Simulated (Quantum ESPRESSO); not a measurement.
## CdSe (F-43m): pressure coefficients of the zone-centre modes

How do the zone-centre modes of CdSe (F-43m) shift under hydrostatic pressure?

Calculated with Quantum ESPRESSO 7.5; DFT LDA, scalar-relativistic, plane waves, GBRV ultrasoft pseudopotentials.

### 1. The relaxed structure

It takes space group F-43m (No. 216, cubic). The conventional cell has a = 5.997 Å, b = 5.997 Å, c = 5.997 Å, α = 90.00°, β = 90.00°, γ = 90.00°. Nearest to Cd lie 4 Se at 2.60 Å. Nearest to Se lie 4 Cd at 2.60 Å. Farther neighbours and most contacts between anions are not listed.

This is the cell after its relaxation at this level of theory, not the database cell from which that began.

### 2. Runs at several pressures

At each target pressure cell and atoms are relaxed, then the response at Γ is solved (no LO-TO term, no sum rule). Modes are followed by their symmetry labels, the optical ones numbered from below. Cutoff 50 Ry, k mesh 12×12×12. The relaxations use a cutoff a fifth higher.

From the response at 20 GPa:

Log:

```text
[banners, grids, parts of the stress and lines that vanish by symmetry left out]
Program PHONON v.7.5
     Reading xml data from directory:

[...]
Exchange-correlation= PZ
                           (   1   1   0   0   0   0   0)
[...]
kinetic-energy cut-off    =      50.0000  Ry
     charge density cut-off    =     400.0000  Ry
     convergence threshold     =      1.0E-18
[...]
Exchange-correlation= PZ
                           (   1   1   0   0   0   0   0)
[...]
q = (   0.0000000   0.0000000   0.0000000 )
     25 Sym.Ops. (with q -> -q+G )
     G cutoff =  567.5711  (  39957 G-vectors)     FFT grid: ( 48, 48, 48)
     G cutoff =  283.7855  (  14163 G-vectors)  smooth grid: ( 36, 36, 36)
     number of k points=    72
[...]
Mode symmetry, T_d (-43m)  point group:
[...]
Dielectric constant
[...]
End of electric fields calculation
          Dielectric constant in cartesian axis
          (       8.711155111       0.000000000       0.000000000 )
          (       0.000000000       8.711155111       0.000000000 )
          (       0.000000000       0.000000000       8.711155111 )
          Effective charges (d Force / dE) in cartesian axis without acoustic sum rule applied (asr)
           atom    1  Cd    Mean Z*:        1.93110
      Ex  (        1.93110       -0.00000       -0.00000 )
      Ey  (       -0.00000        1.93110        0.00000 )
      Ez  (       -0.00000       -0.00000        1.93110 )
           atom    2  Se    Mean Z*:       -1.93956
      Ex  (       -1.93956        0.00000       -0.00000 )
      Ey  (        0.00000       -1.93956        0.00000 )
      Ez  (        0.00000        0.00000       -1.93956 )
          Effective charges Sum: Mean:       -0.00846
[...]
Effective charges (d Force / dE) in cartesian axis with asr applied:
           atom    1  Cd    Mean Z*:        1.93533
[...]
atom    2  Se    Mean Z*:       -1.93533
[...]
Representation #   1 modes #   1   2   3
[...]
End of self-consistent calculation
     Convergence has been achieved
     Representation #   2 modes #   4   5   6
[...]
End of self-consistent calculation
     Convergence has been achieved
[...]
Dielectric constant in cartesian axis
          (       8.711155111       0.000000000       0.000000000 )
          (       0.000000000       8.711155111       0.000000000 )
          (       0.000000000       0.000000000       8.711155111 )
          Effective charges (d Force / dE) in cartesian axis without acoustic sum rule applied (asr)
           atom    1  Cd    Mean Z*:        1.93110
      Ex  (        1.93110       -0.00000       -0.00000 )
      Ey  (       -0.00000        1.93110        0.00000 )
      Ez  (       -0.00000       -0.00000        1.93110 )
           atom    2  Se    Mean Z*:       -1.93956
      Ex  (       -1.93956        0.00000       -0.00000 )
      Ey  (        0.00000       -1.93956        0.00000 )
      Ez  (        0.00000        0.00000       -1.93956 )
          Effective charges Sum: Mean:       -0.00846
[...]
Effective charges (d Force / dE) in cartesian axis with asr applied:
           atom    1  Cd    Mean Z*:        1.93533
[...]
atom    2  Se    Mean Z*:       -1.93533
[...]
q = (    0.000000000   0.000000000   0.000000000 )
[...]
freq (    1) =      -0.105444 [THz] =      -3.517239 [cm-1]
     freq (    2) =      -0.105444 [THz] =      -3.517239 [cm-1]
     freq (    3) =      -0.105444 [THz] =      -3.517239 [cm-1]
     freq (    4) =       7.487244 [THz] =     249.747589 [cm-1]
     freq (    5) =       7.487244 [THz] =     249.747589 [cm-1]
     freq (    6) =       7.487244 [THz] =     249.747589 [cm-1]
[...]
Mode symmetry, T_d (-43m)  point group:
     freq (   1-   3) =         -3.5  [cm-1]   --> T_2  G_15 P_4   I+R
     freq (   4-   6) =        249.7  [cm-1]   --> T_2  G_15 P_4   I+R

   JOB DONE.
```

The run near 12.2 GPa is held back.

| pressure (GPa) | volume (Å³/atom) | T2 (cm⁻¹) |
| --- | --- | --- |
| -3.68 | 29.149 | 154.23 |
| 0.27 | 26.955 | 178.28 |
| 4.16 | 25.480 | 196.60 |
| 8.19 | 24.320 | 212.46 |
| 12.22 | 23.393 | ? |
| 16.24 | 22.623 | 238.56 |
| 20.26 | 21.965 | 249.75 |

### 3. The fit

With u = ln(V/V₀), counted from the first relaxed cell, a cubic through P(u) has the slope −B at u = 0, which gives B = 60 GPa. Polynomials ln ω = ln ω₀ − γ u + c u² + d u³ through the other rows give γ, and the pressure coefficient is dω/dP = γ ω₀ / B. The held-back run has u = -0.1417.

| mode | ω₀ (cm⁻¹) | γ | c | d | dω/dP (cm⁻¹/GPa) | secant from -4 to 4 GPa | predicted at 12.2 GPa |
| --- | --- | --- | --- | --- | --- | --- | --- |
| T2 | 178.3 | 1.782 | -0.83 | -0.8 | 5.27 | 5.41 | 226.2 |

### 4. The run that was held back

Log:

```text
[banners, grids, parts of the stress and lines that vanish by symmetry left out]
[banner, memory and clock lines left out]
Program PHONON v.7.5

[...]
Exchange-correlation= PZ
                           (   1   1   0   0   0   0   0)
[...]
kinetic-energy cut-off    =      50.0000  Ry
     charge density cut-off    =     400.0000  Ry
     convergence threshold     =      1.0E-18
[...]
Exchange-correlation= PZ
                           (   1   1   0   0   0   0   0)
[...]
q = (   0.0000000   0.0000000   0.0000000 )
     25 Sym.Ops. (with q -> -q+G )
     G cutoff =  591.9100  (  42615 G-vectors)     FFT grid: ( 50, 50, 50)
     G cutoff =  295.9550  (  15065 G-vectors)  smooth grid: ( 36, 36, 36)
     number of k points=    72
[...]
Mode symmetry, T_d (-43m)  point group:
[...]
Dielectric constant
[...]
End of electric fields calculation
          Dielectric constant in cartesian axis
          (       9.222250728      -0.000000000      -0.000000000 )
          (      -0.000000000       9.222250728      -0.000000000 )
          (      -0.000000000      -0.000000000       9.222250728 )
          Effective charges (d Force / dE) in cartesian axis without acoustic sum rule applied (asr)
           atom    1  Cd    Mean Z*:        2.02767
      Ex  (        2.02767       -0.00000        0.00000 )
      Ey  (       -0.00000        2.02767        0.00000 )
      Ez  (        0.00000        0.00000        2.02767 )
           atom    2  Se    Mean Z*:       -2.03789
      Ex  (       -2.03789       -0.00000       -0.00000 )
[...]
Representation #   1 modes #   1   2   3
[...]
End of self-consistent calculation
     Convergence has been achieved
     Representation #   2 modes #   4   5   6
[...]
End of self-consistent calculation
     Convergence has been achieved
[...]
Dielectric constant in cartesian axis
          (       9.222250728      -0.000000000      -0.000000000 )
          (      -0.000000000       9.222250728      -0.000000000 )
          (      -0.000000000      -0.000000000       9.222250728 )
          Effective charges (d Force / dE) in cartesian axis without acoustic sum rule applied (asr)
           atom    1  Cd    Mean Z*:        2.02767
      Ex  (        2.02767       -0.00000        0.00000 )
      Ey  (       -0.00000        2.02767        0.00000 )
      Ez  (        0.00000        0.00000        2.02767 )
           atom    2  Se    Mean Z*:       -2.03789
      Ex  (       -2.03789       -0.00000       -0.00000 )
      Ey  (       -0.00000       -2.03789       -0.00000 )
      Ez  (       -0.00000       -0.00000       -2.03789 )
          Effective charges Sum: Mean:       -0.01021
[...]
Effective charges (d Force / dE) in cartesian axis with asr applied:
           atom    1  Cd    Mean Z*:        2.03278
[...]
atom    2  Se    Mean Z*:       -2.03278
[...]
q = (    0.000000000   0.000000000   0.000000000 )
[...]
freq (    1) =      -0.212522 [THz] =      -7.088978 [cm-1]
     freq (    2) =      -0.212522 [THz] =      -7.088978 [cm-1]
     freq (    3) =      -0.212522 [THz] =      -7.088978 [cm-1]
     freq (    4) =       6.782471 [THz] =     226.238874 [cm-1]
     freq (    5) =       6.782471 [THz] =     226.238874 [cm-1]
     freq (    6) =       6.782471 [THz] =     226.238874 [cm-1]
[...]
Mode symmetry, T_d (-43m)  point group:
     freq (   1-   3) =         -7.1  [cm-1]   --> T_2  G_15 P_4   I+R
     freq (   4-   6) =        226.2  [cm-1]   --> T_2  G_15 P_4   I+R
```

It gives 226.24 (T2) cm⁻¹; the miss is 0.00 cm⁻¹.

### 5. Summary of results

- pressure coefficient of T2: 5.27 cm⁻¹/GPa
- bulk modulus: 60.3 GPa

**Reading.** The T2 mode of CdSe (F-43m) shifts by 5.3 cm⁻¹ a GPa at zero pressure. These are harmonic values at zero temperature for the structure held in this symmetry; a run at Γ can't show instabilities elsewhere in the zone, and a change of phase was not looked for.

Measured cost of this study's runs, whether or not they are used above (LDA, CdSe, 2 atoms, k-mesh 12×12×12, cutoff 50 Ry), all on 4 MPI ranks of Arm Neoverse V2, shared host:

| program | run | runs | wall time |
| --- | --- | --- | --- |
| Quantum ESPRESSO's pw.x | SCF | 8 | 12 to 20 s each |
| Quantum ESPRESSO's ph.x | phonons by linear response | 7 | 3.5 to 4.5 min each |

Each time is that of one step. Some steps read the files of earlier runs, which need not all be listed here.

[Host names and launcher messages were left out of these logs when they were recorded.]

[Logs are printed without paths, hosts, clocks, repeated set-up lines and the standing remarks that a program may print on its own settings, such as how far it seeks lower states.]

[Hosts, paths, dates, database ids (printed as entryN), source tags and the programs' standing remarks are cut or masked in the printed files.]
